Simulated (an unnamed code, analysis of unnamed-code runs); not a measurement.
# MgS (Fm-3m): Sn_Mg, q = +1

Wanted: the geometry of Sn_Mg at charge +1 in MgS (Fm-3m), and the states that it brings. We take a cell of 64 host atoms with 1 Mg taken out and 1 Sn put in.

Program: the unnamed code. Level of theory: plane-wave PAW DFT, PBEsol; relaxation and single points of a defect supercell at fixed charge in a uniform background. Results are calculated unless marked as measured.

## 1. Set-up

The cell holds 64 atoms: 31 Mg, 32 S and 1 Sn. Its edges and angles: a = 10.364 Å, b = 10.364 Å, c = 10.364 Å, α = 90.0°, β = 90.0°, γ = 90.0°. It derives from MgS (space group Fm-3m). Nearest the centre at fractional (0.500, 0.500, 0.500): Sn57 at 0.00 Å, S63 at 2.59 Å, S62 at 2.59 Å, S61 at 2.59 Å, S31 at 2.59 Å, S46 at 2.59 Å, S53 at 2.59 Å, Mg58 at 3.66 Å. The cell carries charge +1.

As a file:

```xyz
64
Lattice="10.3640 0.0000 0.0000 0.0000 10.3640 0.0000 0.0000 0.0000 10.3640" Properties=species:S:1:pos:R:3 pbc="T T T"
Mg    0.0000    0.0000    0.0000
Mg    0.0000    2.5910    2.5910
Mg    2.5910    0.0000    2.5910
Mg    2.5910    2.5910    0.0000
S     0.0000    0.0000    2.5910
S     0.0000    2.5910    0.0000
S     2.5910    0.0000    0.0000
S     2.5910    2.5910    2.5910
Mg    0.0000    0.0000    5.1820
Mg    0.0000    2.5910    7.7730
Mg    2.5910    0.0000    7.7730
Mg    2.5910    2.5910    5.1820
S     0.0000    0.0000    7.7730
S     0.0000    2.5910    5.1820
S     2.5910    0.0000    5.1820
S     2.5910    2.5910    7.7730
Mg    0.0000    5.1820    0.0000
Mg    0.0000    7.7730    2.5910
Mg    2.5910    5.1820    2.5910
Mg    2.5910    7.7730    0.0000
S     0.0000    5.1820    2.5910
S     0.0000    7.7730    0.0000
S     2.5910    5.1820    0.0000
S     2.5910    7.7730    2.5910
Mg    0.0000    5.1820    5.1820
Mg    0.0000    7.7730    7.7730
Mg    2.5910    5.1820    7.7730
Mg    2.5910    7.7730    5.1820
S     0.0000    5.1820    7.7730
S     0.0000    7.7730    5.1820
S     2.5910    5.1820    5.1820
S     2.5910    7.7730    7.7730
Mg    5.1820    0.0000    0.0000
Mg    5.1820    2.5910    2.5910
Mg    7.7730    0.0000    2.5910
Mg    7.7730    2.5910    0.0000
S     5.1820    0.0000    2.5910
S     5.1820    2.5910    0.0000
S     7.7730    0.0000    0.0000
S     7.7730    2.5910    2.5910
Mg    5.1820    0.0000    5.1820
Mg    5.1820    2.5910    7.7730
Mg    7.7730    0.0000    7.7730
Mg    7.7730    2.5910    5.1820
S     5.1820    0.0000    7.7730
S     5.1820    2.5910    5.1820
S     7.7730    0.0000    5.1820
S     7.7730    2.5910    7.7730
Mg    5.1820    5.1820    0.0000
Mg    5.1820    7.7730    2.5910
Mg    7.7730    5.1820    2.5910
Mg    7.7730    7.7730    0.0000
S     5.1820    5.1820    2.5910
S     5.1820    7.7730    0.0000
S     7.7730    5.1820    0.0000
S     7.7730    7.7730    2.5910
Sn    5.1820    5.1820    5.1820
Mg    5.1820    7.7730    7.7730
Mg    7.7730    5.1820    7.7730
Mg    7.7730    7.7730    5.1820
S     5.1820    5.1820    7.7730
S     5.1820    7.7730    5.1820
S     7.7730    5.1820    5.1820
S     7.7730    7.7730    7.7730
```

Known beforehand: the electronic dielectric constant, 5.53, and the static one, 14.81, from a response run on this crystal (DFPT, PBEsol) at that run's own cell.

The cell's shortest repeat is 10.4 Å.

The total moment is held at 1 μB.

## 2. Relaxation, PBEsol

Each atom starts 0.05 Å or so off its site in a random direction: a symmetric start keeps its symmetry, and would miss off-centre moves and Jahn–Teller distortions. Forces are taken at the zone centre alone. The cell holds 1 electron fewer than the neutral one, with a uniform background that keeps it neutral on the whole. The electron count is odd, so at least one spin is unpaired; this run locks the moment at 1 μB.

qp1_M1.relax_smeared/input.yaml

```yaml
crystal:
  lattice:
    - [5.1819804, 0.0, 0.0]
    - [0.0, 5.1819804, 0.0]
    - [0.0, 0.0, 5.1819804]
  atoms:
    - { symbol: Mg, position: [0.0, 0.0, 0.0] }
    - { symbol: Mg, position: [0.0, 0.5, 0.5] }
    - { symbol: Mg, position: [0.5, 0.0, 0.5] }
    - { symbol: Mg, position: [0.5, 0.5, 0.0] }
    - { symbol: S, position: [0.0, 0.0, 0.5] }
    - { symbol: S, position: [0.0, 0.5, 0.0] }
    - { symbol: S, position: [0.5, 0.0, 0.0] }
    - { symbol: S, position: [0.5, 0.5, 0.5] }
  supercell: [2, 2, 2]
  defects: [{ substitution: { at: 56, symbol: Sn } }]
total_charge: 1
basis:
  ecutwfc: 420
  xc_grid: 2
hamiltonian:
  xc: pbesol
kpoints:
  mp_grid: { grid: [1, 1, 1] }
magnetization:
  spin_polarized: true
  initial_magnetization: 1
  spin_locking: { lock_magnetization: hard }
scf:
  occupations: { method: fermi_dirac, width: 0.01 }
  max_iter: 80
output:
  forces: true
  charged_corrections: { epsilon: 5.53, static_epsilon: 14.81 }
relax:
  f_tol: 0.01
  max_steps: 80
  random_displacement: { amplitude: 0.05, seed: 4904 }
checkpoint:
  write: "../qp1_M1.relax_smeared.run"
  compress: false
  write_wavefunctions: true
  write_every: 100000
```

The run is started by

```console
> dft run input.yaml --threads 4 --pin off --max-ram 14131MiB --backend cpu --events-out ev --progress --plain --runs-dir out
```

Numbers of over 12 decimals in the logs are rounded to 6 here.

Output:

```text
[... repeated set-up lines and file paths are left out, and long positions are rounded to six places ...]
Engine: dft, aarch64-unknown-linux-gnu
Pseudopotentials: kind: paw
Pseudopotential: Mg, paw, valence charge 10, recommended cutoff 420 eV (normal), Mg.paw
Pseudopotential: S, paw, valence charge 6, recommended cutoff 420 eV (normal), S.paw
Pseudopotential: Sn, paw, valence charge 14, recommended cutoff 420 eV (normal), Sn.paw
Functional definition: PBEsol
  exchange = pbesol_x
  correlation = pbesol_c
Crystal: 64 atoms, lattice volume = 1113.210 Å³
Basis set: ecut = 420 eV, 21823 PW (Γ), exchange–correlation on 144×144×144 points (8 copies of the dense FFT grid, shifted against one another)
Bands: 322, of which v1, the nominal top of the filled ones, is band 258 counted from 1 (257 counted from 0)
Symmetry: 1 space group operations
k-points: 1
Non-local potential: Mg, projectors of the file, l = 0: 3, l = 1: 2, l = 2: 1
Non-local potential: S, projectors of the file, l = 0: 2, l = 1: 2, l = 2: 2
Non-local potential: Sn, projectors of the file, l = 0: 2, l = 1: 2, l = 2: 2, l = 3: 2
PAW form: soft (Blöchl's): semilocal exchange-correlation on the pseudo side does not see the compensation charge
PAW frozen core: Mg, regenerated for the run's functional, and the local potential with it (the file was generated under x = pbe(κ = 0.804, μ = 0.219515), c = pbe(β = 0.066725))
PAW frozen core: S, regenerated for the run's functional, and the local potential with it (the file was generated under x = pbe(κ = 0.804, μ = 0.219515), c = pbe(β = 0.066725))
PAW frozen core: Sn, regenerated for the run's functional, and the local potential with it (the file was generated under x = pbe(κ = 0.804, μ = 0.219515), c = pbe(β = 0.066725))
PAW one-centre angular grid: Mg, 110 points (default); XC on 64 Gauss nodes
PAW one-centre angular grid: S, 110 points (default); XC on 64 Gauss nodes
PAW one-centre angular grid: Sn, 590 points (default); XC on 64 Gauss nodes
Initial density: superposition of atomic densities (chi_scale 0.1, normalization cell, long waves kept (reshape's long-wave potential 0.18 eV rms))
Starting moments: Σ|m| = 1 μB on 64 of 64 sites
Initial wavefunctions: pseudopotential atomic-orbital guess
Functional: x = pbesol(κ = 0.804, μ = 0.123457), c = pbesol(β = 0.046)
SCF iter   1: F=—  HF=-93640.543522 eV  |F-HF|=—  |Δ(HF+E_count)|=         —  Δρ=2.02e-2 (↑1.78e-2 ↓2.02e-2)  dr2=1.61e1  dr2_m=3.06e-2  M=1.000 μB ∫|m|=1.033 μB  β_m=0.30  ethr=3.10e-3  ⟨swp⟩=5.0  Hψ=2496  notcnv=0  defer=82
preconditioner: auto → Resta (q_TF=auto, 2.399 Å⁻¹)  ε∞=3.9  [insulator: Δε(μ)=0.864 eV  Ē_g=10.413 eV  σ=0.010 eV  W_gap=1.00  n_scr=250 (ndim 8)  ℏωp=17.8 eV  f_vac=0.000  D(μ)=0.00/eV (n_scr^D=0)  ε∞_Penn≈3.9]
spin=Collinear: Resta preconditioning applied to the charge; magnetization (m = ρ↑ − ρ↓) channel mixes plain (no charge-response kernel on spin).
SCF iter   2: F=—  HF=-93638.405452 eV  |F-HF|=—  |Δ(HF+E_count)|=    2.14e0  Δρ=1.40e-2 (↑1.24e-2 ↓1.40e-2)  dr2=6.80e0  dr2_m=1.97e-2  M=1.000 μB ∫|m|=1.047 μB  β_m=0.59  ethr=3.10e-3  ⟨swp⟩=2.0  Hψ=750  notcnv=0  defer=119
SCF iter   3: F=—  HF=-93637.626330 eV  |F-HF|=—  |Δ(HF+E_count)|=   7.79e-1  Δρ=2.65e-3 (↑2.55e-3 ↓2.65e-3)  dr2=2.38e-1  dr2_m=6.94e-4  M=1.000 μB ∫|m|=1.099 μB  β_m=0.73  ethr=1.32e-3  ⟨swp⟩=7.0  Hψ=910  notcnv=0  defer=122
SCF iter   4: F=—  HF=-93637.702398 eV  |F-HF|=—  |Δ(HF+E_count)|=   7.61e-2  Δρ=4.53e-4 (↑4.53e-4 ↓4.31e-4)  dr2=9.44e-3  dr2_m=1.68e-5  M=1.000 μB ∫|m|=1.114 μB  β_m=0.81  ethr=4.62e-5  ⟨swp⟩=3.5  Hψ=961  notcnv=0  defer=118
SCF iter   5: F=—  HF=-93637.703884 eV  |F-HF|=—  |Δ(HF+E_count)|=   1.49e-3  Δρ=1.08e-4 (↑1.08e-4 ↓1.06e-4)  dr2=3.66e-4  dr2_m=1.66e-6  M=1.000 μB ∫|m|=1.115 μB  β_m=0.87  ethr=1.83e-6  ⟨swp⟩=3.0  Hψ=850  notcnv=0  defer=118
SCF iter   6: F=—  HF=-93637.704852 eV  |F-HF|=—  |Δ(HF+E_count)|=   9.69e-4  Δρ=2.29e-5 (↑2.29e-5 ↓2.12e-5)  dr2=2.19e-5  dr2_m=1.09e-7  M=1.000 μB ∫|m|=1.115 μB  β_m=0.87  ethr=7.10e-8  ⟨swp⟩=2.0  Hψ=914  notcnv=0  defer=118
SCF iter   7: F=-93637.704858 eV  HF=-93637.704858 eV  |F-HF|=2.31e-7  |Δ(HF+E_count)|=   5.79e-6  Δρ=6.37e-6 (↑6.37e-6 ↓6.06e-6)  dr2=1.93e-6  dr2_m=1.06e-8  M=1.000 μB ∫|m|=1.115 μB  ethr=4.85e-10  ⟨swp⟩=4.0  Hψ=1949  notcnv=0
SCF 1 converged in 7 iterations: F = -93637.704858 eV  dr2 = 1.93e-6
  greatest PAW one-centre occupation: 1.000 electrons in one spin orbital (limit 2), on the Mg atom at site 24 (counted from 0), in its partial waves of l = 0
relax step   1: F+E_penalty+E_count = -93637.70485822 eV  Δ(F+E_penalty+E_count) = +0.000e0 eV  max|allowed force component| = 7.763e-1 eV/Å  Δτ_max = 0.0000 Å  (7 SCF iters, dr2 threshold 2.50e-6 eV, accepted)
[... the SCF cycles and remarks between the steps are left out from here to the last step ...]
relax step   2: F+E_penalty+E_count = -93638.25531198 eV  Δ(F+E_penalty+E_count) = -5.505e-1 eV  max|allowed force component| = 1.933e-1 eV/Å  Δτ_max = 0.1095 Å  (5 SCF iters, dr2 threshold 3.77e-5 eV, accepted)
relax step   3: F+E_penalty+E_count = -93638.35300036 eV  Δ(F+E_penalty+E_count) = -9.769e-2 eV  max|allowed force component| = 1.027e-2 eV/Å  Δτ_max = 0.0636 Å  (5 SCF iters, dr2 threshold 2.34e-6 eV, accepted)
SCF iter   1: F=—  HF=-93638.352416 eV  |F-HF|=—  |Δ(HF+E_count)|=         —  Δρ=6.58e-5 (↑5.87e-5 ↓6.58e-5)  dr2=1.28e-4  dr2_m=4.61e-7  M=1.000 μB ∫|m|=1.115 μB  β_m=0.30  ethr=3.99e-7  ⟨swp⟩=5.0  Hψ=1426  notcnv=0  defer=118
SCF iter   2: F=—  HF=-93638.352364 eV  |F-HF|=—  |Δ(HF+E_count)|=   5.21e-5  Δρ=4.76e-5 (↑4.25e-5 ↓4.76e-5)  dr2=6.33e-5  dr2_m=2.41e-7  M=1.000 μB ∫|m|=1.115 μB  β_m=0.65  ethr=2.49e-8  ⟨swp⟩=1.0  Hψ=742  notcnv=0  defer=118
SCF iter   3: F=—  HF=-93638.353157 eV  |F-HF|=—  |Δ(HF+E_count)|=   7.93e-4  Δρ=4.56e-6 (↑4.48e-6 ↓4.56e-6)  dr2=6.75e-7  dr2_m=1.98e-9  M=1.000 μB ∫|m|=1.115 μB  β_m=0.76  ethr=1.23e-8  ⟨swp⟩=2.0  Hψ=977  notcnv=0  defer=118
SCF iter   4: F=-93638.353157 eV  HF=-93638.353157 eV  |F-HF|=4.66e-10  |Δ(HF+E_count)|=   2.27e-7  Δρ=1.10e-6 (↑1.07e-6 ↓1.10e-6)  dr2=5.39e-8  dr2_m=1.27e-10  M=1.000 μB ∫|m|=1.115 μB  ethr=1.94e-11  ⟨swp⟩=4.0  Hψ=1910  notcnv=0
SCF 4 converged in 4 iterations: F = -93638.353157 eV  dr2 = 5.39e-8
relax step   4: F+E_penalty+E_count = -93638.35315739 eV  Δ(F+E_penalty+E_count) = -1.570e-4 eV  max|allowed force component| = 7.131e-4 eV/Å  Δτ_max = 0.0024 Å  (4 SCF iters, accepted)
NSCF: frozen V_eff on 1 k-points
the band table was solved once a step of the walk had ended and its energy, with any forces and stress, was formed, with the checks that follow a solve (2747 applications of the Hamiltonian). They found nothing against the state; [...]
SCF converged after 4 iterations
Magnetization: 1.0000 μB (258.0000 up, 257.0000 down)
Absolute magnetization: 1.0752 μB (∫|ρ↑−ρ↓|, with the PAW one-centre terms)
Spin contamination: 0.0005 ħ² per cell (⟨S²⟩ above its minimum at these occupations)
Per-site moments (μB) at R_I (Å): [(0.00878459, 1.069592), (0.000801199, 1.065597), (0.000801139, 1.065600), [... 61 left out ...]
Free energy (F): -93638.353157 eV
Harris-Foulkes:  -93638.353157 eV  (|F-HF|=4.66e-10)
Internal energy: -93638.353157 eV  (E = F + TS)
E sigma→0 (E₀):  -93638.353157 eV
Fermi energy:    7.556534 (↑ 8.432536, ↓ 7.151554) eV
--- Per-component energies (eV) ---
  E_band       = -10219.954124
  E_kinetic    = 6036.832559
  E_local      = -52326.193442  (includes V_loc(G=0)·N_el)
  E_nonlocal   = 3849.277833
  E_hartree    = 18844.987117
  E_xc         = -4390.198456
  E_vxc        = -4107.251410  (∫ρ·V_xc dr)
  E_paw        = -31487.557712  (= ΣΔE_a)
  E_vpaw       = -1362.595273  (= ΣTr[D̂ρ^β])
  E_aug_tail   = -0.000082  (compensation charges beyond the density's cutoff)
  E_ewald      = -34169.592922
  E_core_change = 4.091948  (= ΣΔE_core)
  E_smearing   = -0.000000  (= −TS)
  E_closure    = 0.000000  (closes the sum)
  E_deformation_potential = 13.839182  (in the stress; not in F)
  Σ components = -93638.353157   (vs F -93638.353157, Δ=0.00e0)
--- Forces (eV/Å), atoms counted from 1 ---
  atom   1  Mg    -0.00001789    -0.00012250    -0.00013582
  atom   2  Mg    -0.00002784     0.00029742     0.00000094
  [... 9 atoms left out ...]
  atom  12  Mg    -0.00025096    -0.00005512    -0.00018624
  [... 18 atoms left out ...]
  atom  31  S      0.00051028     0.00012517     0.00013085
  [... 2 atoms left out ...]
  atom  34  Mg    -0.00014307    -0.00041410    -0.00048297
  [... 7 atoms left out ...]
  atom  42  Mg    -0.00009981     0.00010749     0.00022607
  [... 3 atoms left out ...]
  atom  46  S      0.00012372     0.00051545     0.00015297
  [... 6 atoms left out ...]
  atom  53  S      0.00014164     0.00027669     0.00071216
  [... 3 atoms left out ...]
  atom  57  Sn    -0.00036021    -0.00024484     0.00007310
  [... 3 atoms left out ...]
  atom  61  S      0.00019410     0.00019041    -0.00029071
  atom  62  S      0.00026715    -0.00047965     0.00005213
  atom  63  S     -0.00038047    -0.00019381     0.00007700
  [... 1 atom left out ...]
  max |Σ_I F_I| component: 1.25e-4 eV/Å
--- Charged-cell corrections in eV (Makov–Payne, q = +1.000 e, ε = 14.810) ---
  F (periodic)     = -93638.353157  (uncorrected; the corrections below are reported, never added to it)
  E_corr1          = +0.133090  (monopole, q²α_M/2εL)
  F Makov-Payne    = -93638.220067  (F + E_corr1; no measured alignment; for a localised charge, not one spread in a band: unchecked)
  no potential alignment in this run, which stands beside a crystal: run the host's input off dft write-host-input, and read the two finished runs by dft place-levels (neither reads a slab, a wire or a sheet, whose cell leaves a vacuum)
--- Band table (eV) ---
  k-point 0 ↑: bands = ["-67.6589", "-67.6589", "-67.6588", "-67.6588", [... 314 left out ...] "14.2789", "14.2789", "14.2790", "14.3164"]
  k-point 0 ↓: bands = ["-67.6587", "-67.6587", "-67.6586", "-67.6586", [... 314 left out ...] "14.2883", "14.3172", "14.3172", "14.3426"]
--- Relaxed structure (4 steps of the walk, 4 accepted, 0 SCFs on fresh bases) ---
  F+E_penalty+E_count = -93638.35315739 eV   max|allowed force component| = 7.131e-4 eV/Å
  atoms:
    - { symbol: Mg, position: [-0.000470, 0.000444, 5.710980401718839e-5] }
    - { symbol: Mg, position: [-0.000468, 0.249695, 0.249318] }
    [... 9 atoms left out ...]
    - { symbol: Mg, position: [0.245856, 0.246767, 0.500073] }
    [... 18 atoms left out ...]
    - { symbol: S, position: [0.247223, 0.500439, 0.500060] }
    [... 2 atoms left out ...]
    - { symbol: Mg, position: [0.499531, 0.246771, 0.246403] }
    [... 7 atoms left out ...]
    - { symbol: Mg, position: [0.499530, 0.246760, 0.753740] }
    [... 3 atoms left out ...]
    - { symbol: S, position: [0.499526, 0.248142, 0.500064] }
    [... 6 atoms left out ...]
    - { symbol: S, position: [0.499524, 0.500437, 0.247759] }
    [... 3 atoms left out ...]
    - { symbol: Sn, position: [0.499528, 0.500451, 0.500064] }
    [... 3 atoms left out ...]
    - { symbol: S, position: [0.499522, 0.500433, 0.752364] }
    - { symbol: S, position: [0.499516, 0.752747, 0.500062] }
    - { symbol: S, position: [0.751827, 0.500450, 0.500060] }
    [... 1 atom left out ...]
```

Run time: 46 s. Hardware: 4 threads of Arm Neoverse V2, shared host; peak memory 2.2 GiB.

Step by step:

```tsv
step	energy less that of the first step (eV)	largest force component (eV/Å)
1	0.0000	0.7763
2	-0.5505	0.1933
3	-0.6481	0.0103
4	-0.6483	0.0007
```

The atoms that moved most (Å, from the sites as typed, ahead of the random displacement, the mean shift of all atoms taken out):

```tsv
atom	dx	dy	dz	length
Mg28	-0.038	0.038	0.000	0.054
Mg42	0.000	-0.038	0.038	0.054
Mg27	-0.038	0.000	0.038	0.054
Mg50	0.000	0.038	-0.038	0.054
Mg58	0.000	0.038	0.038	0.054
Mg19	-0.038	0.000	-0.038	0.054
Mg59	0.038	0.000	0.038	0.054
Mg44	0.038	-0.038	0.000	0.054
```

The largest force component ends at 0.0007 eV/Å, within the tolerance of 0.01 eV/Å. The energy fell by 0.65 eV, counted from the randomly displaced start.

Neighbours of Sn57 at the end:

```tsv
atom	distance (Å)
S62	2.615
S63	2.615
S61	2.615
S31	2.615
S53	2.615
S46	2.615
Mg60	3.718
Mg58	3.718
Mg59	3.718
Mg51	3.718
Mg34	3.718
Mg50	3.718
Mg19	3.718
Mg27	3.718
Mg44	3.718
Mg28	3.718
```

(Part 1 of 2 ends here.)

[Logs are printed without paths, hosts, clocks, repeated set-up lines and the standing remarks that a program may print on its own settings, such as how far it seeks lower states.]

[Hosts, paths, dates, database ids (printed as entryN), source tags and the programs' standing remarks are cut or masked in the printed files.]

[A defect's name tells the site on which it was built; relaxed atoms can leave that site.]

[For some hosts the program warned that the k-mesh of the response run may be too coarse for force constants and the static dielectric constant; such warnings are not shown here.]
